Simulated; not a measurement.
**Magnetic state of GdSi2Ru2 from several starts**

Does GdSi2Ru2 prefer parallel or opposed moments?

Main program and level: unnamed code; PBEsol with U = 6 eV on Gd f; plane-wave spin-polarised DFT, collinear, default PAW files, self-consistent single point.

Experimental background.

“Spin Dynamics of the Centrosymmetric Skyrmion Material GdRu2Si2” (2024, arxiv:2406.04524) reports for GdRu2Si2, tetragonal ThCr2Si2-type, by neutron powder diffraction, magnetic Rietveld (arc-melted polycrystal, 160Gd enriched, 5 K): moment (ordered moment per Gd, 2-q topological spin-stripe structure with …) 6.98 ± 0.02 μB [model-dependent refinement; ratios of moment components fixed to literature values so …].

In doubt: warnings of the run leave room for a lower electronic state (steps 3, 4, 5), so energies may not be the lowest and differences between runs may mislead.

### Step 1. The structure

It takes space group I4/mmm (No. 139, tetragonal). The conventional cell has a = 4.176 Å, b = 4.176 Å, c = 9.607 Å, α = 90.00°, β = 90.00°, γ = 90.00°. Nearest to Gd lie 8 Ru at 3.18 Å and 10 Si at 3.22 to 3.52 Å. Nearest to Si lie 4 Ru at 2.37 Å and 1 Si at 2.57 Å and 5 Gd at 3.22 to 3.52 Å. Nearest to Ru lie 4 Si at 2.37 Å and 4 Ru at 2.95 Å and 4 Gd at 3.18 Å. Farther neighbours are not listed.

Structure file:

```cif
data_structure
_symmetry_space_group_name_H-M 'I4/mmm'
_symmetry_Int_Tables_number 139
_cell_length_a 4.1762
_cell_length_b 4.1762
_cell_length_c 9.6072
_cell_angle_alpha 90.000
_cell_angle_beta 90.000
_cell_angle_gamma 90.000
_cell_volume 167.55
loop_
_atom_site_label
_atom_site_type_symbol
_atom_site_symmetry_multiplicity
_atom_site_Wyckoff_symbol
_atom_site_fract_x
_atom_site_fract_y
_atom_site_fract_z
_atom_site_occupancy
Gd1 Gd 2 a 0.00000 0.00000 0.00000 1
Si1 Si 4 e 0.00000 0.00000 0.36650 1
Ru1 Ru 4 d 0.50000 0.00000 0.25000 1
```

### Step 2. Run 1 (ferro +)

The first start has every moment pointing the same way.

The input, input.yaml:

```yaml
crystal:
  lattice:
    - [-2.0880941803, 2.0880941803, 4.8035851162]
    - [2.0880941803, -2.0880941803, 4.8035851162]
    - [2.0880941803, 2.0880941803, -4.8035851162]
  atoms:
    - { symbol: Gd, position: [0.0, 0.0, 0.0], spin: 7.0 }
    - { symbol: Si, position: [0.36649989, 0.36649989, 0.0] }
    - { symbol: Si, position: [0.63350011, 0.63350011, 0.0] }
    - { symbol: Ru, position: [0.25, 0.75, 0.5] }
    - { symbol: Ru, position: [0.75, 0.25, 0.5] }
magnetization:
  spin_polarized: true
kpoints:
  mp_grid: { grid: [12, 12, 12] }
hamiltonian:
  xc: pbesol
  hubbard:
    sites: [{ species: Gd, l: f, u_eff: 6.0 }]
    projectors: ortho-atomic
scf:
  occupations: { method: fermi_dirac, width: 0.05 }
checkpoint:
  write: ground.run
  compress: false
  write_wavefunctions: false
  write_every: 100000
```

The run is started by

```console
$ dft run input.yaml --threads 8 --pin off --max-ram 15360MiB --backend cpu --events-out ev --progress --plain --runs-dir out
```

Numbers of over 12 decimals in the logs are rounded to 6 here.

Output:

```text
Engine: dft, aarch64-unknown-linux-gnu
Pseudopotentials: kind: paw
Pseudopotential: Gd, paw, valence charge 18, recommended cutoff 420 eV (normal), Gd.paw
Pseudopotential: Si, paw, valence charge 4, recommended cutoff 420 eV (normal), Si.paw
Pseudopotential: Ru, paw, valence charge 16, recommended cutoff 420 eV (normal), Ru.paw
Functional definition: PBEsol
  exchange = pbesol_x
  correlation = pbesol_c
Crystal: 5 atoms, lattice volume = 83.777 Å³
Basis set: ecut = 420 eV, 1637 PW (Γ)
Bands: 39, of which v1, the nominal top of the filled ones, is band 29 counted from 1 (28 counted from 0)
Symmetry: 16 space group operations
Space group: I4/mmm (ITA 139), of the structure as read, at distance tolerance 4.4e-5 Å
Magnetic group: BNS 139.531 (UNI 1191), of the structure as read, at distance tolerance 4.4e-5 Å
k-points: 163 of 1728
Non-local potential: Gd, projectors of the file, l = 0: 3, l = 1: 2, l = 2: 2, l = 3: 3
Non-local potential: Si, projectors of the file, l = 0: 2, l = 1: 2, l = 2: 2
Non-local potential: Ru, projectors of the file, l = 0: 3, l = 1: 2, l = 2: 2, l = 3: 1
PAW form: soft (Blöchl's): semilocal exchange-correlation on the pseudo side does not see the compensation charge
PAW frozen core: Gd, regenerated for the run's functional, and the local potential with it (the file was generated under x = pbe(κ = 0.804, μ = 0.219515), c = pbe(β = 0.066725))
PAW frozen core: Si, regenerated for the run's functional, and the local potential with it (the file was generated under x = pbe(κ = 0.804, μ = 0.219515), c = pbe(β = 0.066725))
PAW frozen core: Ru, regenerated for the run's functional, and the local potential with it (the file was generated under x = pbe(κ = 0.804, μ = 0.219515), c = pbe(β = 0.066725))
PAW one-centre angular grid: Gd, 590 points (default); XC on 64 Gauss nodes
PAW one-centre angular grid: Si, 110 points (default); XC on 64 Gauss nodes
PAW one-centre angular grid: Ru, 590 points (default); XC on 64 Gauss nodes
Initial density: superposition of atomic densities (chi_scale 0.1, normalization cell, long waves kept (reshape's long-wave potential 0.00 eV rms))
Starting moments: Σ|m| = 7 μB on 1 of 5 sites
Initial wavefunctions: pseudopotential atomic-orbital guess
Functional: x = pbesol(κ = 0.804, μ = 0.123457), c = pbesol(β = 0.046)
SCF iter   1: F=—  HF=-22112.361329 eV  |F-HF|=—  |Δ(HF+E_count)|=         —  Δρ=7.89e-2 (↑7.89e-2 ↓7.78e-2)  dr2=3.06e1  dr2_m=2.17e-1  M=6.969 μB ∫|m|=7.199 μB  β_m=0.30  ethr=3.10e-3  ⟨swp⟩=6.3  Hψ=49445  notcnv=0  defer=1
Mixer restart at iter 1: flushing history
preconditioner: auto → Kerker (q_TF=auto, 2.566 Å⁻¹)  [metal: Δε(μ)=0.003 eV  Ē_g=9.419 eV  σ=0.050 eV  W_gap=0.01  n_scr=30 (ndim 8)  ℏωp=25.7 eV  f_vac=0.000  D(μ)=3.91/eV (n_scr^D=32)]
spin=Collinear: Kerker preconditioning applied to the charge; magnetization (m = ρ↑ − ρ↓) channel mixes plain (no charge-response kernel on spin).
SCF iter   2: F=—  HF=-22108.023548 eV  |F-HF|=—  |Δ(HF+E_count)|=    4.34e0  Δρ=3.59e-2 (↑2.87e-2 ↓3.59e-2)  dr2=2.80e0  dr2_m=1.93e-1  M=7.126 μB ∫|m|=7.217 μB  β_m=0.37  ethr=3.10e-3  ⟨swp⟩=3.1  Hψ=29429  notcnv=0  defer=305
SCF iter   3: F=—  HF=-22108.007186 eV  |F-HF|=—  |Δ(HF+E_count)|=   1.64e-2  Δρ=1.93e-2 (↑1.17e-2 ↓1.93e-2)  dr2=3.71e-1  dr2_m=1.00e-1  M=7.161 μB ∫|m|=7.260 μB  β_m=0.69  ethr=3.10e-3  ⟨swp⟩=2.6  Hψ=23038  notcnv=0  defer=364
SCF iter   4: F=—  HF=-22108.404126 eV  |F-HF|=—  |Δ(HF+E_count)|=   3.97e-1  Δρ=6.18e-3 (↑6.18e-3 ↓5.17e-3)  dr2=1.26e-1  dr2_m=4.83e-4  M=7.157 μB ∫|m|=7.298 μB  β_m=0.56  ethr=6.40e-4  ⟨swp⟩=2.9  Hψ=25756  notcnv=0  defer=423
SCF iter   5: F=—  HF=-22108.346883 eV  |F-HF|=—  |Δ(HF+E_count)|=   5.72e-2  Δρ=1.90e-3 (↑1.90e-3 ↓1.87e-3)  dr2=2.09e-2  dr2_m=5.71e-5  M=7.169 μB ∫|m|=7.316 μB  β_m=0.78  ethr=2.17e-4  ⟨swp⟩=3.8  Hψ=28208  notcnv=0  defer=431
SCF iter   6: F=—  HF=-22108.340151 eV  |F-HF|=—  |Δ(HF+E_count)|=   6.73e-3  Δρ=5.84e-4 (↑5.11e-4 ↓5.84e-4)  dr2=1.28e-3  dr2_m=1.01e-4  M=7.182 μB ∫|m|=7.329 μB  β_m=0.83  ethr=3.61e-5  ⟨swp⟩=2.3  Hψ=23643  notcnv=0  defer=440
SCF iter   7: F=—  HF=-22108.340694 eV  |F-HF|=—  |Δ(HF+E_count)|=   5.43e-4  Δρ=1.83e-4 (↑1.46e-4 ↓1.83e-4)  dr2=1.69e-4  dr2_m=2.09e-6  M=7.186 μB ∫|m|=7.333 μB  β_m=0.91  ethr=2.21e-6  ⟨swp⟩=2.0  Hψ=19800  notcnv=0  defer=437
SCF iter   8: F=—  HF=-22108.340665 eV  |F-HF|=—  |Δ(HF+E_count)|=   2.87e-5  Δρ=3.76e-5 (↑3.23e-5 ↓3.76e-5)  dr2=4.90e-6  dr2_m=4.39e-8  M=7.187 μB ∫|m|=7.335 μB  β_m=0.96  ethr=2.92e-7  ⟨swp⟩=2.1  Hψ=21233  notcnv=0  defer=437
SCF iter   9: F=—  HF=-22108.340665 eV  |F-HF|=—  |Δ(HF+E_count)|=   5.52e-7  Δρ=1.33e-5 (↑1.15e-5 ↓1.33e-5)  dr2=1.11e-6  dr2_m=2.65e-9  M=7.187 μB ∫|m|=7.335 μB  β_m=0.98  ethr=8.45e-9  ⟨swp⟩=2.0  Hψ=22017  notcnv=0  defer=437
SCF iter  10: F=—  HF=-22108.340665 eV  |F-HF|=—  |Δ(HF+E_count)|=   1.02e-7  Δρ=3.18e-6 (↑2.65e-6 ↓3.18e-6)  dr2=3.17e-8  dr2_m=9.93e-10  M=7.187 μB ∫|m|=7.335 μB  β_m=0.99  ethr=1.91e-9  ⟨swp⟩=2.0  Hψ=20226  notcnv=0  defer=437
SCF iter  11: F=-22108.340665 eV  HF=-22108.340665 eV  |F-HF|=7.10e-9  |Δ(HF+E_count)|=   2.35e-9  Δρ=1.31e-6 (↑1.31e-6 ↓1.28e-6)  dr2=9.21e-9  dr2_m=2.80e-11  M=7.187 μB ∫|m|=7.335 μB  ethr=5.46e-11  ⟨swp⟩=1.1  Hψ=34793  notcnv=0
SCF 1 converged in 11 iterations: F = -22108.340665 eV  dr2 = 9.21e-9
  greatest PAW one-centre occupation: 0.999 electrons in one spin orbital (limit 2), on the Ru atom at site 4 (counted from 0), in its partial waves of l = 0
SCF converged after 11 iterations
Magnetization: 7.1871 μB (32.5935 up, 25.4065 down)
Absolute magnetization: 7.3356 μB (∫|ρ↑−ρ↓|, with the PAW one-centre terms)
Spin contamination: 0.0335 ħ² per cell (⟨S²⟩ above its minimum at these occupations)
Per-site moments (μB) at R_I (Å): [(7.097801, 1.312810), (-0.00590752, 0.977270), (-0.00590752, 0.977270), (-0.023652, 0.977270), (-0.023652, 0.977270)]
Free energy (F): -22108.340665 eV
Harris-Foulkes:  -22108.340665 eV  (|F-HF|=7.10e-9)
Internal energy: -22108.321158 eV  (E = F + TS)
E sigma→0 (E₀):  -22108.330911 eV
Entropy (-TS):   -0.019507 eV (-3.901 meV/atom)
Fermi energy:    15.505707 eV
--- Per-component energies (eV) ---
  E_band       = -252.164824
  E_kinetic    = 1525.578185
  E_local      = -5735.843619  (includes V_loc(G=0)·N_el)
  E_nonlocal   = 1030.406601
  E_hartree    = 2167.322354
  E_xc         = -725.680852
  E_vxc        = -830.852305  (∫ρ·V_xc dr)
  E_hubbard    = 0.109044  (on-site DFT+U / exact-exchange correction)
  E_vhub       = -20.848977  (the Hubbard potential's part of the band-sum identity)
  E_paw        = -14143.070250  (= ΣΔE_a)
  E_vpaw       = -555.242750  (= ΣTr[D̂ρ^β])
  E_aug_tail   = -0.000363  (compensation charges beyond the density's cutoff)
  E_ewald      = -6228.373141
  E_core_change = 1.230884  (= ΣΔE_core)
  E_smearing   = -0.019507  (= −TS)
  E_closure    = -0.000000  (closes the sum)
  Σ components = -22108.340665   (vs F -22108.340665, Δ=0.00e0)
Occupation matrices written to <dir>
```

Elapsed: 12 s, on 8 threads of Arm Neoverse V2, shared host; peak memory 1.3 GiB.

In the SCF lines HF is the Harris–Foulkes energy and dr2 the Hartree energy of the density residual, in eV; the loop may stop once dr2 is under the threshold and the program's other checks hold. Hψ counts applications of the Hamiltonian.

Site moment by atom:

```tsv
atom	site moment (μB)
Gd1	7.10
Si2	-0.01
Si3	-0.01
Ru4	-0.02
Ru5	-0.02
```

The run ends ferromagnetic, with moments up to 7.10 μB.

### Step 3. Order 2, typed as antiferro q=(0,0,1/2) +−

Wavevectors q are in fractions of the reciprocal vectors of the first cell as typed.

Now an order with opposed moments, at the same cutoff and smearing.

This order needs a doubled cell of 10 atoms.

input.yaml, the sections that differ from step 2:

```yaml
crystal:
  lattice:
    - [-2.0880941803, 2.0880941803, 4.8035851162]
    - [2.0880941803, -2.0880941803, 4.8035851162]
    - [4.1761883606, 4.1761883606, -9.6071702324]
  atoms:
    - { symbol: Gd, position: [0.0, 0.0, 0.0], spin: 7.0 }
    - { symbol: Gd, position: [0.0, 0.0, 0.5], spin: -7.0 }
    - { symbol: Si, position: [0.36649989, 0.36649989, 0.0] }
    - { symbol: Si, position: [0.36649989, 0.36649989, 0.5] }
    - { symbol: Si, position: [0.63350011, 0.63350011, 0.0] }
    - { symbol: Si, position: [0.63350011, 0.63350011, 0.5] }
    - { symbol: Ru, position: [0.25, 0.75, 0.25] }
    - { symbol: Ru, position: [0.25, 0.75, 0.75] }
    - { symbol: Ru, position: [0.75, 0.25, 0.25] }
    - { symbol: Ru, position: [0.75, 0.25, 0.75] }
kpoints:
  mp_grid: { grid: [12, 12, 6] }
# magnetization, hamiltonian, scf, checkpoint: as in step 2
```

Output:

```text
[...]
Crystal: 10 atoms, lattice volume = 167.554 Å³
Basis set: ecut = 420 eV, 3267 PW (Γ)
Bands: 78, of which v1, the nominal top of the filled ones, is band 58 counted from 1 (57 counted from 0)
Symmetry: 8 space group operations
[...]
k-points: 154 of 864
[...]
Starting moments: Σ|m| = 14 μB on 2 of 10 sites
Starting magnetic order: antiferromagnet; a translation exchanges its spin sublattices: spin-degenerate at every k-point
[...]
SCF iter   1: F=—  HF=-44224.743316 eV  |F-HF|=—  |Δ(HF+E_count)|=         —  Δρ=7.84e-2 (↑7.84e-2 ↓7.84e-2)  dr2=6.13e1  dr2_m=4.36e-1  M=0.000 μB ∫|m|=14.406 μB  β_m=0.30  ethr=3.10e-3  ⟨swp⟩=5.6  Hψ=44638  notcnv=0  defer=286
[...]
SCF iter  11: F=-44216.670951 eV  HF=-44216.670951 eV  |F-HF|=1.28e-8  |Δ(HF+E_count)|=   3.62e-9  Δρ=1.16e-6 (↑1.16e-6 ↓1.16e-6)  dr2=1.57e-8  dr2_m=4.93e-11  M=0.000 μB ∫|m|=14.480 μB  ethr=4.81e-11  ⟨swp⟩=1.9  Hψ=30865  notcnv=0
SCF 1 converged in 11 iterations: F = -44216.670951 eV  dr2 = 1.57e-8
[...]
WARN: an SCF from ferromagnetic starting moments (-7.00, -7.00, 0.00, 0.00, 0.00, 0.00, 0.00, 0.00, 0.00, 0.00 Bohr magnetons, atom by atom) was not made, by what the run has read of turns of its moments that order reads lower: the deck asks for what bars it, or types moments that do (magnetization.spin_polarized, in the input reference, names some of the keys), or the run goes by scf.lower_state_search: light, the default, which as a rule tries one only behind a close that has lost an order of both signs, or on which an open d or half-filled 4f shell of a PAW file has lost a moment that was set nearer to Hund's than to what is left; [rest of the remark cut]
SCF converged after 11 iterations
Magnetization: 0.0000 μB (58.0000 up, 58.0000 down)
Absolute magnetization: 14.4833 μB (∫|ρ↑−ρ↓|, with the PAW one-centre terms)
[...]
Per-site moments (μB) at R_I (Å): [(7.079616, 1.312810), (-7.079616, 1.312810), (-0.00127739, 0.977270), (0.00127739, 0.977270), (-0.00127739, 0.977270), (0.00127739, 0.977270), (-6.919964702769565e-17, 0.977270), (-1.3583881271751505e-16, 0.977270), (1.156123409164622e-16, 0.977270), (-3.437795580645987e-16, 0.977270)]
Free energy (F): -44216.670951 eV
[...]
Internal energy: -44216.631972 eV  (E = F + TS)
E sigma→0 (E₀):  -44216.651461 eV
Entropy (-TS):   -0.038979 eV (-3.898 meV/atom)
Fermi energy:    15.502110 eV
[...]
Occupation matrices written to <dir>
```

It took 36 s on 8 threads; peak memory 3.4 GiB; 4.5 min of CPU time.

Site moment by atom:

```tsv
atom	site moment (μB)
Gd1	7.08
Gd2	-7.08
Si3	0.00
Si4	0.00
Si5	0.00
Si6	0.00
Ru7	0.00
Ru8	0.00
Ru9	0.00
Ru10	0.00
```

The run ends antiferromagnetic, with moments up to 7.08 μB, 1.04 meV an atom above the first run in free energy.

### Step 4. Order 3, typed as antiferro q=(1/2,1/2,1/2) +−

The density is converged from the given moments; the state reached depends on that start.

The cell is doubled to 10 atoms to hold this order.

This run holds the same structure in another cell (a 5.639 → 11.277 Å, b 5.639 → 9.607 Å, c 11.277 → 4.176 Å, α 136.5 → 90.0°, β 136.5 → 68.3°, γ 63.2 → 31.6°).

input.yaml, the sections that differ from step 3:

```yaml
crystal:
  lattice:
    - [-4.1761883606, 4.1761883606, 9.6071702324]
    - [0.0, 0.0, 9.6071702324]
    - [0.0, 4.1761883606, 0.0]
  atoms:
    - { symbol: Gd, position: [0.0, 0.0, 0.0], spin: 7.0 }
    - { symbol: Gd, position: [0.5, 0.0, 0.0], spin: -7.0 }
    - { symbol: Si, position: [0.0, 0.36649989, 0.0] }
    - { symbol: Si, position: [0.5, 0.36649989, 0.0] }
    - { symbol: Si, position: [0.0, 0.63350011, 0.0] }
    - { symbol: Si, position: [0.5, 0.63350011, 0.0] }
    - { symbol: Ru, position: [0.5, 0.75, 0.5] }
    - { symbol: Ru, position: [0.0, 0.75, 0.5] }
    - { symbol: Ru, position: [0.0, 0.25, 0.5] }
    - { symbol: Ru, position: [0.5, 0.25, 0.5] }
kpoints:
  mp_grid: { grid: [6, 12, 12] }
# magnetization, hamiltonian, scf, checkpoint: as in step 3
```

Output:

```text
[...]
Free energy (F): -44216.665264 eV
[...]
Internal energy: -44216.626792 eV  (E = F + TS)
E sigma→0 (E₀):  -44216.646028 eV
Entropy (-TS):   -0.038471 eV (-3.847 meV/atom)
Fermi energy:    15.502542 eV
[...]
Occupation matrices written to <dir>
[key lines of the parts left out:]
SCF converged after 11 iterations
Magnetization: 0.0000 μB (58.0000 up, 58.0000 down)
```

The job ended after 26 s (8 threads; peak memory 2.5 GiB; 3.3 min of CPU time).

Site moment by atom:

```tsv
atom	site moment (μB)
Gd1	7.07
Gd2	-7.07
Si3	0.01
Si4	-0.01
Si5	0.01
Si6	-0.01
Ru7	0.00
Ru8	0.00
Ru9	0.00
Ru10	0.00
```

The run ends antiferromagnetic, with moments up to 7.07 μB, 1.61 meV an atom above the first run in free energy.

### Step 5. Start 4: antiferro q=(0,1/2,0) +−

The density is converged from the given moments; the state reached depends on that start.

The cell is doubled to 10 atoms to hold this order.

This run holds the same structure in another cell (a 11.277 → 5.639 Å, b 9.607 → 11.277 Å, c 4.176 → 5.639 Å, α 90.0 → 136.5°, β 68.3 → 136.5°, γ 31.6 → 63.2°).

input.yaml, the sections that differ from step 4:

```yaml
crystal:
  lattice:
    - [-2.0880941803, 2.0880941803, 4.8035851162]
    - [4.1761883606, -4.1761883606, 9.6071702324]
    - [2.0880941803, 2.0880941803, -4.8035851162]
  atoms:
    - { symbol: Gd, position: [0.0, 0.0, 0.0], spin: 7.0 }
    - { symbol: Gd, position: [0.0, 0.5, 0.0], spin: -7.0 }
    - { symbol: Si, position: [0.36649989, 0.183249945, 0.0] }
    - { symbol: Si, position: [0.36649989, 0.683249945, 0.0] }
    - { symbol: Si, position: [0.63350011, 0.316750055, 0.0] }
    - { symbol: Si, position: [0.63350011, 0.816750055, 0.0] }
    - { symbol: Ru, position: [0.25, 0.375, 0.5] }
    - { symbol: Ru, position: [0.25, 0.875, 0.5] }
    - { symbol: Ru, position: [0.75, 0.125, 0.5] }
    - { symbol: Ru, position: [0.75, 0.625, 0.5] }
kpoints:
  mp_grid: { grid: [12, 6, 12] }
# magnetization, hamiltonian, scf, checkpoint: as in step 4
```

Output:

```text
[...]
Crystal: 10 atoms, lattice volume = 167.554 Å³
Basis set: ecut = 420 eV, 3279 PW (Γ)
Bands: 78, of which v1, the nominal top of the filled ones, is band 58 counted from 1 (57 counted from 0)
Symmetry: 4 space group operations
[...]
k-points: 242 of 864
[...]
Starting moments: Σ|m| = 14 μB on 2 of 10 sites
[...]
Free energy (F): -44216.673232 eV
[...]
Internal energy: -44216.634600 eV  (E = F + TS)
E sigma→0 (E₀):  -44216.653916 eV
Entropy (-TS):   -0.038632 eV (-3.863 meV/atom)
Fermi energy:    15.501998 eV
[...]
Occupation matrices written to <dir>
[key lines of the parts left out:]
SCF converged after 11 iterations
Magnetization: 0.0000 μB (58.0000 up, 58.0000 down)
```

Wall time 57 s (8 threads); peak memory 4.9 GiB; 7.4 min of CPU time.

The run ends antiferromagnetic, with moments up to 7.08 μB, 0.810 meV an atom above the first run in free energy.

### Step 6. Energies of the orders

Lowest of the starts tried; no proof of the ground state. Ranking, by row:

```tsv
typed order	final state	order kept	energy over the lowest (meV an atom)	energy (meV a magnetic atom)	largest moment (μB)	net moment (μB a cell)	atoms
ferro +	ferromagnetic	yes	0	0	7.098	7.187	5
antiferro q=(0,1/2,0) +-	antiferromagnetic	yes	0.81	4.048	7.083	0	10
antiferro q=(0,0,1/2) +-	antiferromagnetic	yes	1.038	5.189	7.08	0	10
antiferro q=(1/2,1/2,1/2) +-	antiferromagnetic	yes	1.607	8.033	7.07	0	10
```

### Step 7. Check by the couplings

Couplings from a run on the lowest state (constrained moments), the nearest shells, then any above a tenth of the largest J:

```tsv
pair	distance (Å)	mean J (meV)	range within the shell (meV)
Gd–Gd	4.18	0.147	0
Gd–Gd	5.64	0.559	0
Gd–Gd	5.91	-0.0468	0
Gd–Gd	8.17	0.0392	0
Gd–Gd	8.35	-0.00898	0
Gd–Gd	9.34	-0.0162	0
Gd–Gd	9.61	0.118	0
Gd–Gd	10.08	-0.0179	0
```

With E = −Σ J e·e over ordered pairs, summed pair by pair out to 11.68 Å, the orders cost (meV a magnetic atom):

```tsv
typed order	self-consistent	from the couplings
ferro +	0.0	0.0
antiferro q=(0,1/2,0) +-	4.0	5.3
antiferro q=(0,0,1/2) +-	5.2	5.9
antiferro q=(1/2,1/2,1/2) +-	8.0	9.1
```

### Step 8. Outcome

| Item | Value |
| --- | --- |
| lowest state found | ferromagnetic (typed ferro +) |
| largest site moment in that state | 7.10 μB |
| net moment a cell in that state | 7.19 μB |
| next state | antiferromagnetic, 4.05 meV a magnetic atom higher |

**Reading.** Of the runs that finished, the ferromagnetic state from the start «ferro +» lies lowest, with moments up to 7.10 μB, 4.0 meV a magnetic atom below the next, an antiferromagnetic state. The moments on Gd change by no more than 1 % between the orders, so they keep their size. A coupling run on the lowest state with moments reads a negative rotation (-1.1 meV a cell at q = (0.08, -0.08, 0.08) of its cell, a point of a coarse mesh), so another order, collinear or not, may lie lower; for orders in the ranking the self-consistent energies outweigh this reading. The couplings rank the orders as the self-consistent runs do; the largest miss is 1.28 meV, on an order at 4.05 meV.

To bear in mind: Only free energies at a smearing of 0.05 eV are compared; with states at the Fermi level the differences shift at zero width. Only 4 distinct end states were reached, which is no proof of the ground state: further patterns and wavevectors are not in the ranking. Computed site moments are spin alone, inside a sphere; measured ones hold the orbital part as well. The cell is a computed entry of a database, at its computed volume; whether it is the phase that this substance takes at low temperature was not checked, so the results belong to this structure alone. The 4f shell is half filled, so it carries no orbital moment to first order.

Comparison with the measured values:

| quantity | measured | PBEsol with U = 6 eV on Gd f |
| --- | --- | --- |
| moment (Gd) (μB) | 6.98 | 7.10 (+1.7 %) |

Measured values from arxiv:2406.04524 (2024).

Verdict: The moment is off by +1.7 %. No cell relaxation is part of this session.

[Logs and program files are shortened in this print: banners, set-up blocks, solver, clock and traceback lines can be left out without a mark of their own.]

[Logs are printed without paths, hosts, clocks, repeated set-up lines and the standing remarks that a program may print on its own settings, such as how far it seeks lower states.]

[Hosts, paths, dates, database ids (printed as entryN), source tags and the programs' standing remarks are cut or masked in the printed files.]

[Where a cell is said to come from a database of computed structures, the database is the Materials Project.]
